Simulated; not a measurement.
**Collinear magnetic orders of EuGe3Ir**

Wanted: the moments of EuGe3Ir and the energy of each order that was tried.

Main program and level: unnamed code; PBE; plane-wave spin-polarised DFT, collinear, default PAW files, self-consistent single point.

Report form: the programs' logs are mostly left out.

In doubt: couplings from runs with rigid moments are approximate, which bears on exchange couplings and what follows from them.

## 1. Set-up

It takes space group I4mm (No. 107, tetragonal). Conventional cell: a = 4.472 Å, b = 4.472 Å, c = 10.135 Å, α = 90.00°, β = 90.00°, γ = 90.00°. Eu has 12 Ge at 3.28 to 3.42 Å and 5 Ir at 3.52 Å nearest. Ge has 2 Ir at 2.47 Å and 6 Ge at 2.77 to 3.16 Å and 4 Eu at 3.34 to 3.42 Å nearest. Ge has 1 Ir at 2.40 Å and 4 Ge at 2.77 Å and 4 Eu at 3.28 Å nearest. Nearest to Ir lie 5 Ge at 2.40 to 2.47 Å and 5 Eu at 3.52 Å. Farther neighbours are not listed.

## 2. Order 1, typed as ferro +

The first start has every moment pointing the same way.

input.yaml

```yaml
crystal:
  lattice:
    - [-2.236154, 2.236154, 5.067373]
    - [2.236154, -2.236154, 5.067373]
    - [2.236154, 2.236154, -5.067373]
  atoms:
    - { symbol: Eu, position: [0.000351, 0.000351, 0.0], spin: 7.0 }
    - { symbol: Ge, position: [0.245076, 0.745076, 0.5] }
    - { symbol: Ge, position: [0.745076, 0.245076, 0.5] }
    - { symbol: Ge, position: [0.584381, 0.584381, 0.0] }
    - { symbol: Ir, position: [0.347716, 0.347716, 0.0] }
magnetization:
  spin_polarized: true
kpoints:
  mp_grid: { grid: [10, 10, 10] }
hamiltonian:
  xc: pbe
scf:
  occupations: { method: fermi_dirac, width: 0.05 }
  lower_state_search: "off"
checkpoint:
  write: ground.run
  compress: false
  write_wavefunctions: false
  write_every: 100000
```

Run with:

```bash
$ dft run input.yaml --threads 4 --pin off --max-ram 8192MiB --backend cpu --events-out ev --progress --plain --runs-dir out
```

Elapsed: 50 s, on 4 threads of Intel Xeon 6975P-C (Granite Rapids), shared host; peak memory 0.96 GiB; 2.8 min of CPU time.

Site moment by atom:

| atom | site moment (μB) |
| --- | --- |
| Eu1 | 6.70 |
| Ge2 | -0.01 |
| Ge3 | -0.01 |
| Ge4 | -0.01 |
| Ir5 | -0.03 |

The run ends ferromagnetic, with moments up to 6.70 μB.

## 3. Run 2 (antiferro q=(0,0,1/2) +−)

Wavevectors q are in fractions of the reciprocal vectors of the first cell as typed.

Opposed moments come next; the k mesh has the same density, so that energies compare.

This order needs a doubled cell of 10 atoms.

input.yaml, the sections that differ from step 2:

```yaml
crystal:
  lattice:
    - [-2.236154, 2.236154, 5.067373]
    - [2.236154, -2.236154, 5.067373]
    - [4.472308, 4.472308, -10.134746]
  atoms:
    - { symbol: Eu, position: [0.000351, 0.000351, 0.0], spin: 7.0 }
    - { symbol: Eu, position: [0.000351, 0.000351, 0.5], spin: -7.0 }
    - { symbol: Ge, position: [0.245076, 0.745076, 0.25] }
    - { symbol: Ge, position: [0.245076, 0.745076, 0.75] }
    - { symbol: Ge, position: [0.745076, 0.245076, 0.25] }
    - { symbol: Ge, position: [0.745076, 0.245076, 0.75] }
    - { symbol: Ge, position: [0.584381, 0.584381, 0.0] }
    - { symbol: Ge, position: [0.584381, 0.584381, 0.5] }
    - { symbol: Ir, position: [0.347716, 0.347716, 0.0] }
    - { symbol: Ir, position: [0.347716, 0.347716, 0.5] }
kpoints:
  mp_grid: { grid: [10, 10, 5] }
# magnetization, hamiltonian, scf, checkpoint: as in step 2
```

Elapsed: 65 s, on 4 threads; peak memory 2.2 GiB.

Site moment by atom:

| atom | site moment (μB) |
| --- | --- |
| Eu1 | 6.71 |
| Eu2 | -6.71 |
| Ge3 | 0.00 |
| Ge4 | 0.00 |
| Ge5 | 0.00 |
| Ge6 | 0.00 |
| Ge7 | 0.00 |
| Ge8 | 0.00 |
| Ir9 | -0.01 |
| Ir10 | 0.01 |

The run ends antiferromagnetic, with moments up to 6.71 μB, 0.500 meV an atom below the first run in free energy.

## 4. Start 3: antiferro q=(0,1/2,0) +−

A self-consistent run from these starting moments shows which magnetic state they lead to.

This order needs a doubled cell of 10 atoms.

This run holds the same structure in another cell (b 5.973 → 11.946 Å, c 11.946 → 5.973 Å).

input.yaml, the sections that differ from step 3:

```yaml
crystal:
  lattice:
    - [-2.236154, 2.236154, 5.067373]
    - [4.472308, -4.472308, 10.134746]
    - [2.236154, 2.236154, -5.067373]
  atoms:
    - { symbol: Eu, position: [0.000351, 0.0001755, 0.0], spin: 7.0 }
    - { symbol: Eu, position: [0.000351, 0.5001755, 0.0], spin: -7.0 }
    - { symbol: Ge, position: [0.245076, 0.372538, 0.5] }
    - { symbol: Ge, position: [0.245076, 0.872538, 0.5] }
    - { symbol: Ge, position: [0.745076, 0.122538, 0.5] }
    - { symbol: Ge, position: [0.745076, 0.622538, 0.5] }
    - { symbol: Ge, position: [0.584381, 0.2921905, 0.0] }
    - { symbol: Ge, position: [0.584381, 0.7921905, 0.0] }
    - { symbol: Ir, position: [0.347716, 0.173858, 0.0] }
    - { symbol: Ir, position: [0.347716, 0.673858, 0.0] }
kpoints:
  mp_grid: { grid: [10, 5, 10] }
# magnetization, hamiltonian, scf, checkpoint: as in step 3
```

Elapsed: 1.9 min, on 4 threads; peak memory 3 GiB; 7 min of CPU time.

Site moment by atom:

| atom | site moment (μB) |
| --- | --- |
| Eu1 | 6.71 |
| Eu2 | -6.71 |
| Ge3 | 0.00 |
| Ge4 | 0.00 |
| Ge5 | -0.01 |
| Ge6 | 0.01 |
| Ge7 | 0.00 |
| Ge8 | 0.00 |
| Ir9 | 0.00 |
| Ir10 | 0.00 |

The run ends antiferromagnetic, with moments up to 6.71 μB, 1.19 meV an atom below the first run in free energy.

## 5. Start 4: antiferro q=(1/2,1/2,1/2) +−

The density is converged from the given moments; the state reached depends on that start.

The cell is doubled to 10 atoms to hold this order.

This run holds the same structure in another cell (a 5.973 → 11.946 Å, b 11.946 → 10.135 Å, c 5.973 → 4.472 Å, α 136.0 → 90.0°, β 136.0 → 68.0°, γ 63.9 → 32.0°).

input.yaml, the sections that differ from step 4:

```yaml
crystal:
  lattice:
    - [-4.472308, 4.472308, 10.134746]
    - [0.0, 0.0, 10.134746]
    - [0.0, 4.472308, 0.0]
  atoms:
    - { symbol: Eu, position: [0.0, 0.000351, 0.0], spin: 7.0 }
    - { symbol: Eu, position: [0.5, 0.000351, 0.0], spin: -7.0 }
    - { symbol: Ge, position: [0.5, 0.745076, 0.5] }
    - { symbol: Ge, position: [0.0, 0.745076, 0.5] }
    - { symbol: Ge, position: [0.0, 0.245076, 0.5] }
    - { symbol: Ge, position: [0.5, 0.245076, 0.5] }
    - { symbol: Ge, position: [0.0, 0.584381, 0.0] }
    - { symbol: Ge, position: [0.5, 0.584381, 0.0] }
    - { symbol: Ir, position: [0.0, 0.347716, 0.0] }
    - { symbol: Ir, position: [0.5, 0.347716, 0.0] }
kpoints:
  mp_grid: { grid: [5, 10, 10] }
# magnetization, hamiltonian, scf, checkpoint: as in step 4
```

Elapsed: 58 s, on 4 threads; peak memory 1.7 GiB; 3.6 min of CPU time.

The run ends antiferromagnetic, with moments up to 6.71 μB, 1.02 meV an atom below the first run in free energy.

## 6. The states side by side

Lowest of the starts tried; no proof of the ground state. Ranking, by row:

| typed order | final state | order kept | energy over the lowest (meV an atom) | energy (meV a magnetic atom) | largest moment (μB) | net moment (μB a cell) | atoms |
| --- | --- | --- | --- | --- | --- | --- | --- |
| antiferro q=(0,1/2,0) +- | antiferromagnetic | yes | 0 | 0 | 6.708 | 0 | 10 |
| antiferro q=(1/2,1/2,1/2) +- | antiferromagnetic | yes | 0.168 | 0.839 | 6.706 | 0 | 10 |
| antiferro q=(0,0,1/2) +- | antiferromagnetic | yes | 0.685 | 3.427 | 6.708 | 0 | 10 |
| ferro + | ferromagnetic | yes | 1.185 | 5.927 | 6.697 | 6.744 | 5 |

## 7. Check by the couplings

Couplings from a run on the lowest state (rigid moments), the nearest shells, then any above a tenth of the largest J:

| pair | distance (Å) | mean J (meV) | range within the shell (meV) |
| --- | --- | --- | --- |
| Eu–Eu | 4.47 | 0.147 | 0.051 |
| Eu–Eu | 5.97 | -0.0738 | 0 |
| Eu–Eu | 6.32 | -0.423 | 0 |
| Eu–Eu | 8.70 | -0.129 | 0 |
| Eu–Eu | 8.94 | 0.0313 | 0 |
| Eu–Eu | 10.00 | -0.0306 | 0 |
| Eu–Eu | 10.13 | -0.0345 | 0 |
| Eu–Eu | 10.76 | -0.0557 | 0 |

With E = −Σ J e·e over ordered pairs, summed pair by pair out to 11.08 Å, the orders cost (meV a magnetic atom):

| typed order | self-consistent | from the couplings |
| --- | --- | --- |
| antiferro q=(0,1/2,0) +- | 0.0 | 0.0 |
| antiferro q=(1/2,1/2,1/2) +- | 0.8 | 0.6 |
| antiferro q=(0,0,1/2) +- | 3.4 | 3.6 |
| ferro + | 5.9 | 6.8 |

## 8. What came out

```json
{"lowest state found": "antiferromagnetic (typed antiferro q=(0,1/2,0) +−)", "largest site moment in that state": "6.71 μB", "net moment a cell in that state": "0 μB", "next state": "antiferromagnetic, 0.839 meV a magnetic atom higher"}
```

What this shows: Of the runs that finished, the antiferromagnetic state from the start «antiferro q=(0,1/2,0) +−» lies lowest, with moments up to 6.71 μB, 0.84 meV a magnetic atom below the next, another antiferromagnetic state. The two lowest states lie so close that the mesh, the functional or spin–orbit coupling could swap them. The moments on Eu change by no more than 1 % between the orders, so they keep their size. A coupling run on the lowest state with moments reads a negative rotation (-2.2 meV a cell at q = (0.25, -0.33, -0.25) of its cell, a point of a coarse mesh), so another order, collinear or not, may lie lower; for orders in the ranking the self-consistent energies outweigh this reading. The couplings rank the orders as the self-consistent runs do; the largest miss is 0.910 meV, on an order at 5.93 meV. These are free energies at a smearing of 0.05 eV; extrapolated to zero width the step to the next state is 1.23 meV a magnetic atom.

Caveats: Only free energies at a smearing of 0.05 eV are compared; with states at the Fermi level the differences shift at zero width. Only 4 distinct end states were reached, which is no proof of the ground state: further patterns and wavevectors are not in the ranking. The cell is a computed entry of a database, at its computed volume; whether it is the phase that this substance takes at low temperature was not checked, so the results belong to this structure alone. The program's own search for lower states was off in the run that this rests on. Without a U the 4f levels lie too near the Fermi level, which distorts moments, couplings and any orbital moment. The 4f shell is half filled, so it carries no orbital moment to first order.

[Logs and program files are shortened in this print: banners, set-up blocks, solver, clock and traceback lines can be left out without a mark of their own.]

[Logs are printed without paths, hosts, clocks, repeated set-up lines and the standing remarks that a program may print on its own settings, such as how far it seeks lower states.]

[Hosts, paths, dates, database ids (printed as entryN), source tags and the programs' standing remarks are cut or masked in the printed files.]

[Where a cell is said to come from a database of computed structures, the database is the Materials Project.]
